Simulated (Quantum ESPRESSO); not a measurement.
# Magnetic state of CrClO from several starts, part 3 of 3

Aim: find out which collinear order of CrClO costs least.

Quantum ESPRESSO 7.5; PBE with U = 3.5 eV on Cr d (ortho-atomic projectors); plane waves with GBRV 1.5 PBE potentials, no spin-orbit coupling.

So far, absolute magnetization (μB): step 2 (run 1, typed as ferro ++) 6.47; step 3 (run 2 (antiferro +−)) 6.45.

## Step 5: Start 4: antiferro q=(0,1/2,0) +−+−

The cell is doubled to 12 atoms to hold this order.

Input file pw.in:

```
&CONTROL
  calculation = 'scf'
  prefix = 'pwscf'
  outdir = './tmp'
  pseudo_dir = './pseudo'
  disk_io = 'nowf'
/
&SYSTEM
  ibrav = 0
  celldm(1) = 8
  nat = 12
  ntyp = 4
  ecutwfc = 40
  ecutrho = 280
  nbnd = 70
  occupations = 'smearing'
  smearing = 'fd'
  degauss = 0.00367493
  nspin = 2
  starting_magnetization(1) = 0.2143
  starting_magnetization(2) = -0.2143
  starting_magnetization(3) = 0
  starting_magnetization(4) = 0
/
&ELECTRONS
  conv_thr = 2.4d-08
  electron_maxstep = 150
  mixing_beta = 0.3
/
ATOMIC_SPECIES
Cr1    51.9961 cr_pbe_v1.5.uspp.F.UPF
Cr2    51.9961 cr_pbe_v1.5.uspp.F.UPF
Cl     35.4500 cl_pbe_v1.4.uspp.F.UPF
O      15.9990 o_pbe_v1.2.uspp.F.UPF
CELL_PARAMETERS alat
   0.7535461548307    0.0000000000000    0.0000000000000
   0.0000000000000    1.8266851162213    0.0000000000000
   0.0000000000000    0.0000000000000    1.8784965310651
ATOMIC_POSITIONS crystal
Cr1     0.0000000000    0.0000000000    0.1060403200
Cr2     0.0000000000    0.5000000000    0.1060403200
Cr1     0.5000000000    0.2500000000    0.8939596800
Cr2     0.5000000000    0.7500000000    0.8939596800
Cl      0.0000000000    0.2500000000    0.6814219400
Cl      0.0000000000    0.7500000000    0.6814219400
Cl      0.5000000000    0.0000000000    0.3185780600
Cl      0.5000000000    0.5000000000    0.3185780600
O       0.5000000000    0.0000000000    0.9478179000
O       0.5000000000    0.5000000000    0.9478179000
O       0.0000000000    0.2500000000    0.0521821000
O       0.0000000000    0.7500000000    0.0521821000
K_POINTS automatic
8 3 4 0 0 0
HUBBARD {ortho-atomic}
U Cr1-3d 3.5000
U Cr2-3d 3.5000
```

Started as:

```bash
OMP_NUM_THREADS=1 mpirun -n 4 pw.x -nk 4 -in pw.in > pw.out
```

Log:

```text
     [... lines left out ...]
Program PWSCF v.7.5 starts
     [... lines left out ...]
     number of atoms/cell      =           12
     [... lines left out ...]
     number of electrons       =       108.00
     number of Kohn-Sham states=           70
     kinetic-energy cutoff     =      40.0000  Ry
     charge density cutoff     =     280.0000  Ry
     scf convergence threshold =      2.4E-08
     [... lines left out ...]
      4 Sym. Ops., with inversion, found ( 2 have fractional translation)
     [... lines left out ...]
     number of k points=    35  Fermi-Dirac smearing, width (Ry)=  0.0037
     [... lines left out ...]
     iteration # 14     ecut=    40.00 Ry     beta= 0.30
     [... lines left out ...]
     Magnetic moment per site  (integrated on atomic sphere of radius R)
     atom   1 (R=0.193)  charge= 10.8736  magn=  2.4800
     atom   2 (R=0.193)  charge= 10.8736  magn= -2.4800
     atom   3 (R=0.193)  charge= 10.8736  magn=  2.4800
     atom   4 (R=0.193)  charge= 10.8736  magn= -2.4800
     atom   5 (R=0.226)  charge=  5.0649  magn= -0.0260
     atom   6 (R=0.226)  charge=  5.0649  magn=  0.0260
     atom   7 (R=0.226)  charge=  5.0649  magn= -0.0260
     atom   8 (R=0.226)  charge=  5.0649  magn=  0.0260
     atom   9 (R=0.193)  charge=  5.5092  magn= -0.0331
     atom  10 (R=0.193)  charge=  5.5092  magn=  0.0331
     atom  11 (R=0.193)  charge=  5.5092  magn= -0.0331
     atom  12 (R=0.193)  charge=  5.5092  magn=  0.0331
     [... lines left out ...]
     Tr[ns(  1)] (up, down, total) =   3.59502  0.56539  4.16041
     [... lines left out ...]
     Tr[ns(  2)] (up, down, total) =   0.56540  3.59503  4.16043
     [... lines left out ...]
     Tr[ns(  3)] (up, down, total) =   3.59502  0.56539  4.16041
     [... lines left out ...]
     Tr[ns(  4)] (up, down, total) =   0.56540  3.59503  4.16043
     [... lines left out ...]
     the Fermi energy is     6.8296 ev
!    total energy              =    -964.63307638 Ry
     estimated scf accuracy    <       0.00000001 Ry
     smearing contrib. (-TS)   =      -0.00000000 Ry
     [... lines left out ...]
     total magnetization       =     0.00 Bohr mag/cell
     absolute magnetization    =    12.78 Bohr mag/cell
     convergence has been achieved in  14 iterations
```

Elapsed: 3.4 min, on 4 MPI ranks of Arm Neoverse V2, shared host; peak memory 1.3 GiB.

Read from the output:

```
smearing term TS       : 5.34e-12 eV
magnetization          : 0 μB
absolute magnetization : 12.78 μB
final state            : antiferromagnetic
largest moment         : 2.480 μB
```

## Step 6: Run 5 (no spin polarisation)

Input file pw.in:

```
&CONTROL
  calculation = 'scf'
  prefix = 'pwscf'
  outdir = './tmp'
  pseudo_dir = './pseudo'
  disk_io = 'nowf'
/
&SYSTEM
  ibrav = 0
  celldm(1) = 8
  nat = 6
  ntyp = 3
  ecutwfc = 40
  ecutrho = 280
  nbnd = 37
  occupations = 'smearing'
  smearing = 'fd'
  degauss = 0.00367493
/
&ELECTRONS
  conv_thr = 1.2d-08
  electron_maxstep = 150
  mixing_beta = 0.3
/
ATOMIC_SPECIES
Cr     51.9961 cr_pbe_v1.5.uspp.F.UPF
Cl     35.4500 cl_pbe_v1.4.uspp.F.UPF
O      15.9990 o_pbe_v1.2.uspp.F.UPF
CELL_PARAMETERS alat
   0.7535461548307    0.0000000000000    0.0000000000000
   0.0000000000000    0.9133425581106    0.0000000000000
   0.0000000000000    0.0000000000000    1.8784965310651
ATOMIC_POSITIONS crystal
Cr      0.0000000000    0.0000000000    0.1060403200
Cr      0.5000000000    0.5000000000    0.8939596800
Cl      0.0000000000    0.5000000000    0.6814219400
Cl      0.5000000000    0.0000000000    0.3185780600
O       0.5000000000    0.0000000000    0.9478179000
O       0.0000000000    0.5000000000    0.0521821000
K_POINTS automatic
8 6 4 0 0 0
HUBBARD {ortho-atomic}
U Cr-3d 3.5000
```

Log:

```text
     [... lines left out ...]
Program PWSCF v.7.5 starts
     [... lines left out ...]
     number of atoms/cell      =            6
     [... lines left out ...]
     number of electrons       =        54.00
     number of Kohn-Sham states=           37
     kinetic-energy cutoff     =      40.0000  Ry
     charge density cutoff     =     280.0000  Ry
     scf convergence threshold =      1.2E-08
     [... lines left out ...]
      8 Sym. Ops., with inversion, found ( 4 have fractional translation)
     [... lines left out ...]
     number of k points=    60  Fermi-Dirac smearing, width (Ry)=  0.0037
     [... lines left out ...]
     iteration # 14     ecut=    40.00 Ry     beta= 0.30
     [... lines left out ...]
     Tr[ns(  1)] =   4.26337
     [... lines left out ...]
     Tr[ns(  2)] =   4.26337
     [... lines left out ...]
     the Fermi energy is     6.6438 ev
!    total energy              =    -481.87736470 Ry
     estimated scf accuracy    <          1.2E-09 Ry
     smearing contrib. (-TS)   =      -0.00385537 Ry
     [... lines left out ...]
     convergence has been achieved in  14 iterations
```

Elapsed: 33 s, on 4 MPI ranks; peak memory 0.64 GiB.

Read from the output:

- smearing term TS: 0.05245 eV
- final state: non-magnetic (no spin polarisation)

## Step 7: Energies of the orders

An order is kept where moments of 0.15 μB or more survive with the typed signs; meshes match where a doubled cell samples the same k points as the first cell.

Orders:

| start | final state | typed order kept | energy over the lowest (meV a seeded atom) | largest site moment (μB) | net moment (μB a cell of the first run) | mesh matched | CPU time (s) |
| --- | --- | --- | --- | --- | --- | --- | --- |
| ferro ++ | ferromagnetic | yes | 0 | 2.512 | 6 | yes | 272.8 |
| antiferro +- | antiferromagnetic | yes | 12.34 | 2.488 | 0 | yes | 240 |
| antiferro q=(1/2,0,0) +-+- | antiferromagnetic | yes | 9.613 | 2.49 | 0 | yes | 905.1 |
| antiferro q=(0,1/2,0) +-+- | antiferromagnetic | yes | 27.67 | 2.48 | 0 | yes | 826.6 |
| no spin polarisation | non-magnetic | - | 3015 | 0 | 0 | yes | 130.3 |

## Step 8: Occupations of the corrected shells in the lowest state

Occupations of the Hubbard shells:

| block | type | shell | spin | electrons | occupation numbers |
| --- | --- | --- | --- | --- | --- |
| 1 | Cr | 3d | up | 3.617 | 0.310 0.338 0.986 0.991 0.992 |
| 1 | Cr | 3d | down | 0.5473 | 0.053 0.054 0.059 0.185 0.197 |
| 2 | Cr | 3d | up | 3.617 | 0.310 0.338 0.986 0.991 0.992 |
| 2 | Cr | 3d | down | 0.5473 | 0.053 0.054 0.059 0.185 0.197 |

## Step 9: Summary of results

```yaml
lowest_state_found: ferromagnetic (from ferro ++)
largest_site_moment: 2.51 μB
next_state_with_moments: antiferromagnetic, 9.61 meV a seeded atom higher
state_without_moments_under_the_same_u: 3015 meV a seeded atom higher
```

What this shows: Under a U the spinless run pays the Hubbard penalty of a partly filled shell, so its energy overstates what forming the moments gains. Only these 5 starts were compared; other wavevectors, canted and longer-period orders were not.

[Logs and program files are shortened in this print: banners, set-up blocks, solver, clock and traceback lines can be left out without a mark of their own.]

[Logs are printed without paths, hosts, clocks, repeated set-up lines and the standing remarks that a program may print on its own settings, such as how far it seeks lower states.]

[Hosts, paths, dates, database ids (printed as entryN), source tags and the programs' standing remarks are cut or masked in the printed files.]

[Where a cell is said to come from a database of computed structures, the database is the Materials Project.]
